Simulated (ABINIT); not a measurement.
# Mg2Ge (Fm-3m): a self-consistent loop beyond G0W0, cycle by cycle

How far does self-consistency move the gap of Mg2Ge (Fm-3m)?

Main program and level: ABINIT 10.8.3; PBE and many-body steps on it, plane waves.

This is a report of a sequence of runs, with most program output left out.

The database entry behind the starting cell differs from later determinations by our own check (0.1 to 0.3 % short, probably kX units), so it need not match the best structure at ambient conditions.

### Step 1. Set-up

Symmetry: Fm-3m, No. 225, cubic system. Conventional cell: a = 6.378 Å, b = 6.378 Å, c = 6.378 Å, α = 90.00°, β = 90.00°, γ = 90.00°. Nearest to Mg lie 4 Ge at 2.76 Å. Nearest to Ge lie 8 Mg at 2.76 Å. Farther neighbours are not listed.

The cell and positions come from the Crystallography Open Database and are kept as given unless a step says otherwise.

### Step 2. Empty states on the mesh, 4×4×4 mesh, 75 bands

This step: ABINIT 10.8.3; DFT, PBE, plane waves, norm-conserving pseudopotentials.

The sums over transitions need many empty states on a uniform mesh; this step solves for them.

Contents of run.abi:

```
acell 3*1.0 Angstrom
rprim 
  0.000000000000 3.189000000000 3.189000000000
  3.189000000000 0.000000000000 3.189000000000
  3.189000000000 3.189000000000 -0.000000000000
ntypat 2
znucl 12 32
natom 3
typat 1 1 2
xred 
  0.250000000000 0.250000000000 0.250000000000
  0.750000000000 0.750000000000 0.750000000000
  0.000000000000 0.000000000000 0.000000000000
pp_dirpath "pseudos"
pseudos "Mg.upf, Ge.upf"
ecut 56
ngkpt 4 4 4
nshiftk 1
shiftk 0 0 0
kptopt 1
chksymbreak 0
iscf -2
irdden 1
istwfk *1
nband 75
nbdbuf 6
tolwfr 1e-09
nstep 60
prtvol 0
indata_prefix "in"
outdata_prefix "out"
tmpdata_prefix "tmp"
```

Command:

```sh
$ OMP_NUM_THREADS=1 mpirun -n 4 abinit run.abi > log
```

The job ended after 34 s (4 MPI ranks of Arm Neoverse V1, shared host; peak memory 0.42 GiB; 2.3 min of CPU time).

This step gave:

```
gap                                                           : 0.1350 eV
k of the valence top                                          : 0, 0, 0
k of the conduction bottom                                    : 0.5, 0.5, 0
least direct gap                                              : 1.045 eV
k points computed                                             : 8
lowest point of the top converged band, above the valence top : 35.47 eV
```

On this mesh the gap is 0.135 eV.

The density comes from a self-consistent run that is not shown.

### Step 3. Screening, 4×4×4 mesh, 69 bands, screening to 108.8 eV

The RPA dielectric matrix is built and inverted for each q.

This step: RPA screening on PBE, plane waves, norm-conserving pseudopotentials.

Edit run.abi of step 2 so:

```diff
@@ -21,10 +21,11 @@
 chksymbreak 0
-iscf -2
-irdden 1
 istwfk *1
-nband 75
-nbdbuf 6
-tolwfr 1e-09
-nstep 60
-prtvol 0
+occopt 1
+irdwfk 1
+optdriver 3
+nband 69
+ecuteps 4
+inclvkb 2
+awtr 1
+symchi 1
 indata_prefix "in"
```

Elapsed: 60 s, on 4 MPI ranks; peak memory 1.8 GiB.

Numbers from this step:

```yaml
eps_infinity_with_local_fields_on_this_mesh_along_the_program_s_q_direction: 37.22
the_same_without_local_fields: 41.95
plasma_frequency: 29.88 eV
plane_waves_in_the_screening_matrix: 169
```

Local fields lower ε∞ by 11 %.

### Step 4. G0W0

The self-energy is evaluated for the states that the input lists, and the levels follow from it, in one-shot runs by the linearised quasiparticle equation.

This step: G0W0 on PBE, plane waves, norm-conserving pseudopotentials.

Edit run.abi of step 3 so:

```diff
@@ -24,8 +24,17 @@
 irdwfk 1
-optdriver 3
+optdriver 4
 nband 69
+gwcalctyp 0
+ecutsigx 56
+symsigma 1
+nkptgw 2
+kptgw 
+  0.0000000000 0.0000000000 0.0000000000
+  0.5000000000 0.5000000000 0.0000000000
+bdgw 
+  19 25
+  20 23
 ecuteps 4
-inclvkb 2
-awtr 1
-symchi 1
+irdscr 1
+ppmodel 1
 indata_prefix "in"
```

Run time: 10 s. Hardware: 4 MPI ranks; peak memory 1.4 GiB.

This step gave:

* G0W0 gap on the points computed: 0.3050 eV
* starting gap on the mesh: 0.1350 eV
* k of the valence top: 0, 0, 0
* k of the conduction bottom: 0.5, 0.5, 0
* Z at the valence top: 0.775
* Z at the conduction bottom: 0.788
* least direct G0W0 gap on the computed points: 1.569 eV

The gap on the mesh goes from 0.13 eV to 0.30 eV, a correction of +0.17 eV.

### Step 5. QSGW, cycle 1

This step: QSGW on PBE, plane waves, norm-conserving pseudopotentials.

Edit run.abi of step 4 so:

```diff
@@ -26,12 +26,24 @@
 nband 69
-gwcalctyp 0
+gwcalctyp 28
 ecutsigx 56
-symsigma 1
-nkptgw 2
+symsigma 0
+nkptgw 8
 kptgw 
   0.0000000000 0.0000000000 0.0000000000
+  0.2500000000 0.0000000000 0.0000000000
+  0.5000000000 0.0000000000 0.0000000000
+  0.2500000000 0.2500000000 0.0000000000
+  0.5000000000 0.2500000000 0.0000000000
+  -0.2500000000 0.2500000000 0.0000000000
   0.5000000000 0.5000000000 0.0000000000
+  -0.2500000000 0.5000000000 0.2500000000
 bdgw 
-  19 25
-  20 23
+  18 27
+  18 27
+  18 27
+  18 27
+  18 27
+  18 27
+  18 27
+  18 27
 ecuteps 4
@@ -39,2 +51,3 @@
 ppmodel 1
+rhoqpmix 0.3
 indata_prefix "in"
```

Run time: 3.7 min. Hardware: 4 MPI ranks; peak memory 2.6 GiB; 15 min of CPU time.

This step gave:

```yaml
quasiparticle_gap_on_the_mesh: 0.3550 eV
gap_of_the_density_functional_on_the_mesh: 0.1350 eV
k_of_the_valence_top: 0, 0, 0
k_of_the_conduction_bottom: 0.5, 0.5, 0
z_at_the_valence_top: 1
z_at_the_conduction_bottom: 1
least_direct_quasiparticle_gap_on_the_computed_points: 1.720 eV
```

Against G0W0 in ABINIT (4×4×4 mesh, 69 bands, screening to 108.8 eV, Godby-Needs plasmon pole), the gap moves by +0.050 eV.

### Step 6. Screening, 4×4×4 mesh, 69 bands, screening to 108.8 eV

This step: RPA screening on PBE, plane waves, norm-conserving pseudopotentials.

Contents of run.abi:

```
acell 3*1.0 Angstrom
rprim 
  0.000000000000 3.189000000000 3.189000000000
  3.189000000000 0.000000000000 3.189000000000
  3.189000000000 3.189000000000 -0.000000000000
ntypat 2
znucl 12 32
natom 3
typat 1 1 2
xred 
  0.250000000000 0.250000000000 0.250000000000
  0.750000000000 0.750000000000 0.750000000000
  0.000000000000 0.000000000000 0.000000000000
pp_dirpath "pseudos"
pseudos "Mg.upf, Ge.upf"
ecut 56
ngkpt 4 4 4
nshiftk 1
shiftk 0 0 0
kptopt 1
chksymbreak 0
istwfk *1
occopt 1
irdwfk 1
optdriver 3
nband 69
ecuteps 4
inclvkb 2
awtr 1
symchi 1
gwcalctyp 28
mbpt_sciss 0.574 eV
nqptdm 1
qptdm 
  0 0 0
indata_prefix "in"
outdata_prefix "out"
tmpdata_prefix "tmp"
```

Wall time 10 s (4 MPI ranks); peak memory 1.6 GiB; 42 s of CPU time.

Numbers from this step:

```
ε∞ with local fields, on this mesh, along the program's q direction : 29.22
the same without local fields                                       : 32.48
plasma frequency                                                    : 29.88 eV
plane waves in the screening matrix                                 : 169
```

This screening uses the functional's bands under a rigid shift, the mean opening of the cycle before.

### Step 7. Screening, 4×4×4 mesh, 69 bands, screening to 108.8 eV

This step: RPA screening on PBE from quasiparticle energies and orbitals, plane waves, norm-conserving pseudopotentials.

Edit run.abi of step 6 so:

```diff
@@ -30,7 +30,13 @@
 symchi 1
+irdqps 1
 gwcalctyp 28
-mbpt_sciss 0.574 eV
-nqptdm 1
+nqptdm 7
 qptdm 
-  0 0 0
+  0.2500000000 0.0000000000 0.0000000000
+  0.5000000000 0.0000000000 0.0000000000
+  0.2500000000 0.2500000000 0.0000000000
+  0.5000000000 0.2500000000 0.0000000000
+  -0.2500000000 0.2500000000 0.0000000000
+  0.5000000000 0.5000000000 0.0000000000
+  -0.2500000000 0.5000000000 0.2500000000
 indata_prefix "in"
```

Contents of mrgscr.stdin:

```
2
merged
q0_SCR
out_SCR
1
```

Command:

```sh
$ OMP_NUM_THREADS=1 mpirun -n 4 abinit run.abi > log; mrgscr < mrgscr.stdin
```

Run time: 53 s. Hardware: 4 MPI ranks; peak memory 1.6 GiB; 3.5 min of CPU time.

This step gave:

- plasma frequency: 29.88 eV
- plane waves in the screening matrix: 169

This screening reads the quasiparticle levels of the cycle before.

### Step 8. QSGW, cycle 2

The corrected levels of the last cycle go back in.

This step: QSGW on PBE, plane waves, norm-conserving pseudopotentials.

Edit run.abi of step 7 so:

```diff
@@ -24,12 +24,10 @@
 irdwfk 1
-optdriver 3
+optdriver 4
 nband 69
-ecuteps 4
-inclvkb 2
-awtr 1
-symchi 1
-irdqps 1
 gwcalctyp 28
-nqptdm 7
-qptdm 
+ecutsigx 56
+symsigma 0
+nkptgw 8
+kptgw 
+  0.0000000000 0.0000000000 0.0000000000
   0.2500000000 0.0000000000 0.0000000000
@@ -41,2 +39,16 @@
   -0.2500000000 0.5000000000 0.2500000000
+bdgw 
+  18 27
+  18 27
+  18 27
+  18 27
+  18 27
+  18 27
+  18 27
+  18 27
+ecuteps 4
+irdscr 1
+ppmodel 1
+irdqps 1
+rhoqpmix 0.3
 indata_prefix "in"
```

Command:

```sh
$ OMP_NUM_THREADS=1 mpirun -n 4 abinit run.abi > log
```

Wall time 3.7 min (4 MPI ranks); peak memory 2.6 GiB.

Numbers from this step:

| Property | Result |
| --- | --- |
| quasiparticle gap on the mesh | 0.3640 eV |
| gap of the density functional on the mesh | 0.1350 eV |
| k of the valence top | 0, 0, 0 |
| k of the conduction bottom | 0.5, 0.5, 0 |
| least direct quasiparticle gap on the computed points | 1.699 eV |

Against the cycle before, the gap moves by +0.009 eV.

### Step 9. Screening, 4×4×4 mesh, 69 bands, screening to 108.8 eV

This step: RPA screening on PBE, plane waves, norm-conserving pseudopotentials.

Contents of run.abi:

```
acell 3*1.0 Angstrom
rprim 
  0.000000000000 3.189000000000 3.189000000000
  3.189000000000 0.000000000000 3.189000000000
  3.189000000000 3.189000000000 -0.000000000000
ntypat 2
znucl 12 32
natom 3
typat 1 1 2
xred 
  0.250000000000 0.250000000000 0.250000000000
  0.750000000000 0.750000000000 0.750000000000
  0.000000000000 0.000000000000 0.000000000000
pp_dirpath "pseudos"
pseudos "Mg.upf, Ge.upf"
ecut 56
ngkpt 4 4 4
nshiftk 1
shiftk 0 0 0
kptopt 1
chksymbreak 0
istwfk *1
occopt 1
irdwfk 1
optdriver 3
nband 69
ecuteps 4
inclvkb 2
awtr 1
symchi 1
gwcalctyp 28
mbpt_sciss 0.569 eV
nqptdm 1
qptdm 
  0 0 0
indata_prefix "in"
outdata_prefix "out"
tmpdata_prefix "tmp"
```

The job ended after 10 s (4 MPI ranks; peak memory 1.6 GiB).

This step gave:

* ε∞ with local fields, on this mesh, along the program's q direction: 29.27
* the same without local fields: 32.55
* plasma frequency: 29.88 eV
* plane waves in the screening matrix: 169

This screening uses the functional's bands under a rigid shift, the mean opening of the cycle before.

### Step 10. Screening, 4×4×4 mesh, 69 bands, screening to 108.8 eV

This step: RPA screening on PBE from quasiparticle energies and orbitals, plane waves, norm-conserving pseudopotentials.

Edit run.abi of step 9 so:

```diff
@@ -30,7 +30,13 @@
 symchi 1
+irdqps 1
 gwcalctyp 28
-mbpt_sciss 0.569 eV
-nqptdm 1
+nqptdm 7
 qptdm 
-  0 0 0
+  0.2500000000 0.0000000000 0.0000000000
+  0.5000000000 0.0000000000 0.0000000000
+  0.2500000000 0.2500000000 0.0000000000
+  0.5000000000 0.2500000000 0.0000000000
+  -0.2500000000 0.2500000000 0.0000000000
+  0.5000000000 0.5000000000 0.0000000000
+  -0.2500000000 0.5000000000 0.2500000000
 indata_prefix "in"
```

mrgscr.stdin is that of step 7.

Command:

```sh
$ OMP_NUM_THREADS=1 mpirun -n 4 abinit run.abi > log; mrgscr < mrgscr.stdin
```

Wall time 51 s (4 MPI ranks); peak memory 1.6 GiB.

Numbers from this step:

```
plasma frequency                    : 29.88 eV
plane waves in the screening matrix : 169
```

This screening reads the quasiparticle levels of the cycle before.

### Step 11. QSGW, cycle 3

This step: QSGW on PBE, plane waves, norm-conserving pseudopotentials.

Edit run.abi of step 10 so:

```diff
@@ -24,12 +24,10 @@
 irdwfk 1
-optdriver 3
+optdriver 4
 nband 69
-ecuteps 4
-inclvkb 2
-awtr 1
-symchi 1
-irdqps 1
 gwcalctyp 28
-nqptdm 7
-qptdm 
+ecutsigx 56
+symsigma 0
+nkptgw 8
+kptgw 
+  0.0000000000 0.0000000000 0.0000000000
   0.2500000000 0.0000000000 0.0000000000
@@ -41,2 +39,16 @@
   -0.2500000000 0.5000000000 0.2500000000
+bdgw 
+  18 27
+  18 27
+  18 27
+  18 27
+  18 27
+  18 27
+  18 27
+  18 27
+ecuteps 4
+irdscr 1
+ppmodel 1
+irdqps 1
+rhoqpmix 0.3
 indata_prefix "in"
```

Command:

```sh
$ OMP_NUM_THREADS=1 mpirun -n 4 abinit run.abi > log
```

Wall time 3.5 min (4 MPI ranks); peak memory 2.6 GiB; 14 min of CPU time.

Numbers from this step:

```yaml
quasiparticle_gap_on_the_mesh: 0.4140 eV
gap_of_the_density_functional_on_the_mesh: 0.1350 eV
k_of_the_valence_top: 0, 0, 0
k_of_the_conduction_bottom: 0.5, 0.5, 0
least_direct_quasiparticle_gap_on_the_computed_points: 1.728 eV
```

Against the cycle before, the gap moves by +0.050 eV.

### Step 12. Screening, 4×4×4 mesh, 69 bands, screening to 108.8 eV

This step: RPA screening on PBE, plane waves, norm-conserving pseudopotentials.

Contents of run.abi:

```
acell 3*1.0 Angstrom
rprim 
  0.000000000000 3.189000000000 3.189000000000
  3.189000000000 0.000000000000 3.189000000000
  3.189000000000 3.189000000000 -0.000000000000
ntypat 2
znucl 12 32
natom 3
typat 1 1 2
xred 
  0.250000000000 0.250000000000 0.250000000000
  0.750000000000 0.750000000000 0.750000000000
  0.000000000000 0.000000000000 0.000000000000
pp_dirpath "pseudos"
pseudos "Mg.upf, Ge.upf"
ecut 56
ngkpt 4 4 4
nshiftk 1
shiftk 0 0 0
kptopt 1
chksymbreak 0
istwfk *1
occopt 1
irdwfk 1
optdriver 3
nband 69
ecuteps 4
inclvkb 2
awtr 1
symchi 1
gwcalctyp 28
mbpt_sciss 0.600 eV
nqptdm 1
qptdm 
  0 0 0
indata_prefix "in"
outdata_prefix "out"
tmpdata_prefix "tmp"
```

It took 10 s on 4 MPI ranks; peak memory 1.6 GiB; 41 s of CPU time.

Numbers from this step:

- ε∞ with local fields, on this mesh, along the program's q direction: 28.95
- the same without local fields: 32.17
- plasma frequency: 29.88 eV
- plane waves in the screening matrix: 169

This screening uses the functional's bands under a rigid shift, the mean opening of the cycle before.

### Step 13. Screening, 4×4×4 mesh, 69 bands, screening to 108.8 eV

This step: RPA screening on PBE from quasiparticle energies and orbitals, plane waves, norm-conserving pseudopotentials.

Edit run.abi of step 12 so:

```diff
@@ -30,7 +30,13 @@
 symchi 1
+irdqps 1
 gwcalctyp 28
-mbpt_sciss 0.600 eV
-nqptdm 1
+nqptdm 7
 qptdm 
-  0 0 0
+  0.2500000000 0.0000000000 0.0000000000
+  0.5000000000 0.0000000000 0.0000000000
+  0.2500000000 0.2500000000 0.0000000000
+  0.5000000000 0.2500000000 0.0000000000
+  -0.2500000000 0.2500000000 0.0000000000
+  0.5000000000 0.5000000000 0.0000000000
+  -0.2500000000 0.5000000000 0.2500000000
 indata_prefix "in"
```

mrgscr.stdin is that of step 10.

Command:

```sh
$ OMP_NUM_THREADS=1 mpirun -n 4 abinit run.abi > log; mrgscr < mrgscr.stdin
```

It took 46 s on 4 MPI ranks; peak memory 1.6 GiB.

This step gave:

```yaml
plasma_frequency: 29.88 eV
plane_waves_in_the_screening_matrix: 169
```

This screening reads the quasiparticle levels of the cycle before.

### Step 14. QSGW, cycle 4

This step: QSGW on PBE, plane waves, norm-conserving pseudopotentials.

Edit run.abi of step 13 so:

```diff
@@ -24,12 +24,10 @@
 irdwfk 1
-optdriver 3
+optdriver 4
 nband 69
-ecuteps 4
-inclvkb 2
-awtr 1
-symchi 1
-irdqps 1
 gwcalctyp 28
-nqptdm 7
-qptdm 
+ecutsigx 56
+symsigma 0
+nkptgw 8
+kptgw 
+  0.0000000000 0.0000000000 0.0000000000
   0.2500000000 0.0000000000 0.0000000000
@@ -41,2 +39,16 @@
   -0.2500000000 0.5000000000 0.2500000000
+bdgw 
+  18 27
+  18 27
+  18 27
+  18 27
+  18 27
+  18 27
+  18 27
+  18 27
+ecuteps 4
+irdscr 1
+ppmodel 1
+irdqps 1
+rhoqpmix 0.3
 indata_prefix "in"
```

Command:

```sh
$ OMP_NUM_THREADS=1 mpirun -n 4 abinit run.abi > log
```

Wall time 4 min (4 MPI ranks); peak memory 2.6 GiB; 16 min of CPU time.

This step gave:

```yaml
quasiparticle_gap_on_the_mesh: 0.4370 eV
gap_of_the_density_functional_on_the_mesh: 0.1350 eV
k_of_the_valence_top: 0, 0, 0
k_of_the_conduction_bottom: 0.5, 0.5, 0
least_direct_quasiparticle_gap_on_the_computed_points: 1.741 eV
```

Against the cycle before, the gap moves by +0.023 eV.

### Step 15. Screening, 4×4×4 mesh, 69 bands, screening to 108.8 eV

This step: RPA screening on PBE, plane waves, norm-conserving pseudopotentials.

Contents of run.abi:

```
acell 3*1.0 Angstrom
rprim 
  0.000000000000 3.189000000000 3.189000000000
  3.189000000000 0.000000000000 3.189000000000
  3.189000000000 3.189000000000 -0.000000000000
ntypat 2
znucl 12 32
natom 3
typat 1 1 2
xred 
  0.250000000000 0.250000000000 0.250000000000
  0.750000000000 0.750000000000 0.750000000000
  0.000000000000 0.000000000000 0.000000000000
pp_dirpath "pseudos"
pseudos "Mg.upf, Ge.upf"
ecut 56
ngkpt 4 4 4
nshiftk 1
shiftk 0 0 0
kptopt 1
chksymbreak 0
istwfk *1
occopt 1
irdwfk 1
optdriver 3
nband 69
ecuteps 4
inclvkb 2
awtr 1
symchi 1
gwcalctyp 28
mbpt_sciss 0.615 eV
nqptdm 1
qptdm 
  0 0 0
indata_prefix "in"
outdata_prefix "out"
tmpdata_prefix "tmp"
```

Run time: 11 s. Hardware: 4 MPI ranks; peak memory 1.6 GiB; 43 s of CPU time.

This step gave:

```yaml
eps_infinity_with_local_fields_on_this_mesh_along_the_program_s_q_direction: 28.80
the_same_without_local_fields: 31.99
plasma_frequency: 29.88 eV
plane_waves_in_the_screening_matrix: 169
```

This screening uses the functional's bands under a rigid shift, the mean opening of the cycle before.

### Step 16. Screening, 4×4×4 mesh, 69 bands, screening to 108.8 eV

This step: RPA screening on PBE from quasiparticle energies and orbitals, plane waves, norm-conserving pseudopotentials.

Edit run.abi of step 15 so:

```diff
@@ -30,7 +30,13 @@
 symchi 1
+irdqps 1
 gwcalctyp 28
-mbpt_sciss 0.615 eV
-nqptdm 1
+nqptdm 7
 qptdm 
-  0 0 0
+  0.2500000000 0.0000000000 0.0000000000
+  0.5000000000 0.0000000000 0.0000000000
+  0.2500000000 0.2500000000 0.0000000000
+  0.5000000000 0.2500000000 0.0000000000
+  -0.2500000000 0.2500000000 0.0000000000
+  0.5000000000 0.5000000000 0.0000000000
+  -0.2500000000 0.5000000000 0.2500000000
 indata_prefix "in"
```

mrgscr.stdin is that of step 13.

Command:

```sh
$ OMP_NUM_THREADS=1 mpirun -n 4 abinit run.abi > log; mrgscr < mrgscr.stdin
```

Elapsed: 51 s, on 4 MPI ranks; peak memory 1.6 GiB; 3.4 min of CPU time.

Numbers from this step:

```
plasma frequency                    : 29.88 eV
plane waves in the screening matrix : 169
```

This screening reads the quasiparticle levels of the cycle before.

### Step 17. QSGW, cycle 5

This step: QSGW on PBE, plane waves, norm-conserving pseudopotentials.

Edit run.abi of step 16 so:

```diff
@@ -24,12 +24,10 @@
 irdwfk 1
-optdriver 3
+optdriver 4
 nband 69
-ecuteps 4
-inclvkb 2
-awtr 1
-symchi 1
-irdqps 1
 gwcalctyp 28
-nqptdm 7
-qptdm 
+ecutsigx 56
+symsigma 0
+nkptgw 8
+kptgw 
+  0.0000000000 0.0000000000 0.0000000000
   0.2500000000 0.0000000000 0.0000000000
@@ -41,2 +39,16 @@
   -0.2500000000 0.5000000000 0.2500000000
+bdgw 
+  18 27
+  18 27
+  18 27
+  18 27
+  18 27
+  18 27
+  18 27
+  18 27
+ecuteps 4
+irdscr 1
+ppmodel 1
+irdqps 1
+rhoqpmix 0.3
 indata_prefix "in"
```

Command:

```sh
$ OMP_NUM_THREADS=1 mpirun -n 4 abinit run.abi > log
```

Wall time 4.1 min (4 MPI ranks); peak memory 2.6 GiB; 16 min of CPU time.

This step gave:

- quasiparticle gap on the mesh: 0.4470 eV
- gap of the density functional on the mesh: 0.1350 eV
- k of the valence top: 0, 0, 0
- k of the conduction bottom: 0.5, 0.5, 0
- least direct quasiparticle gap on the computed points: 1.748 eV

Against the cycle before, the gap moves by +0.010 eV.

### Step 18. Side by side

Times are wall times on 4 MPI ranks of Arm Neoverse V1, shared host, good to a factor of about two. A run's time includes the screening step that it read.

| run | mesh | bands | screening cutoff (eV) | DFT gap (eV) | gap on the mesh (eV) | direct (eV) | ε∞ used | time |
| --- | --- | --- | --- | --- | --- | --- | --- | --- |
| G0W0 | 4×4×4 | 69 | 108.8 | 0.135 | 0.305 | 1.569 | 37.22 | 70 s |
| QSGW, cycle 1 | 4×4×4 | 69 | 108.8 | 0.135 | 0.355 | 1.720 | 37.22 | 4.7 min |
| QSGW, cycle 2 | 4×4×4 | 69 | 108.8 | 0.135 | 0.364 | 1.699 | 29.22 | 4.8 min |
| QSGW, cycle 3 | 4×4×4 | 69 | 108.8 | 0.135 | 0.414 | 1.728 | 29.27 | 4.6 min |
| QSGW, cycle 4 | 4×4×4 | 69 | 108.8 | 0.135 | 0.437 | 1.741 | 28.95 | 5 min |
| QSGW, cycle 5 | 4×4×4 | 69 | 108.8 | 0.135 | 0.447 | 1.748 | 28.80 | 5.1 min |

### Step 19. Summary of results

```
G0W0          : 0.305 eV
QSGW, cycle 1 : 0.355 eV
QSGW, cycle 2 : 0.364 eV
QSGW, cycle 3 : 0.414 eV
QSGW, cycle 4 : 0.437 eV
QSGW, cycle 5 : 0.447 eV
known limits  : not at the basis limit; mesh may overstate the screening; no spin-orbit coupling; coarse k mesh
```

**Reading.** Only the bands that the input lists are updated; the others, empty or deep, keep the functional's energies or take a rigid shift. QSGW ends at 0.45 eV, +0.14 eV from G0W0, after 5 cycles that took 23 min beside the first screening; the last moved the gap by 0.010 eV. Bands and cutoff are finite, so the gap is not at the basis limit. The miss can reach some tenths of an eV and take either sign; the mesh is an error of its own. The 4×4×4 mesh is coarse for this cell, which bears on the long-range parts of exchange and screening. The RPA ε∞ on this mesh reaches over 25; with a narrow direct gap a coarse mesh can overstate it, and the correction is then too small. In the updated screening the q = 0 part is built from Kohn-Sham bands under a rigid shift, the other q from the quasiparticle levels. The many-body steps are scalar-relativistic: spin-orbit coupling is not in them.

[Paths, hosts, dates, memory and timing lines, banners, echoed tables and standing remarks are left out of the program output.]

[Logs are printed without paths, hosts, clocks, repeated set-up lines and the standing remarks that a program may print on its own settings, such as how far it seeks lower states.]

[Runs of the session that timed out or met a known fault of the program may be left out.]

[Hosts, paths, dates, database ids (printed as entryN), source tags and the programs' standing remarks are cut or masked in the printed files.]

[G0W0 gaps are taken among the corrected bands and points alone; a level outside them can change the order at an edge.]

[Where the unnamed code stands beside ABINIT at settings called matched, ABINIT's density can come from a denser mesh and the files from another edition; pairs whose starting gaps differed by over 0.03 eV were left out, so agreement reads better than it is.]
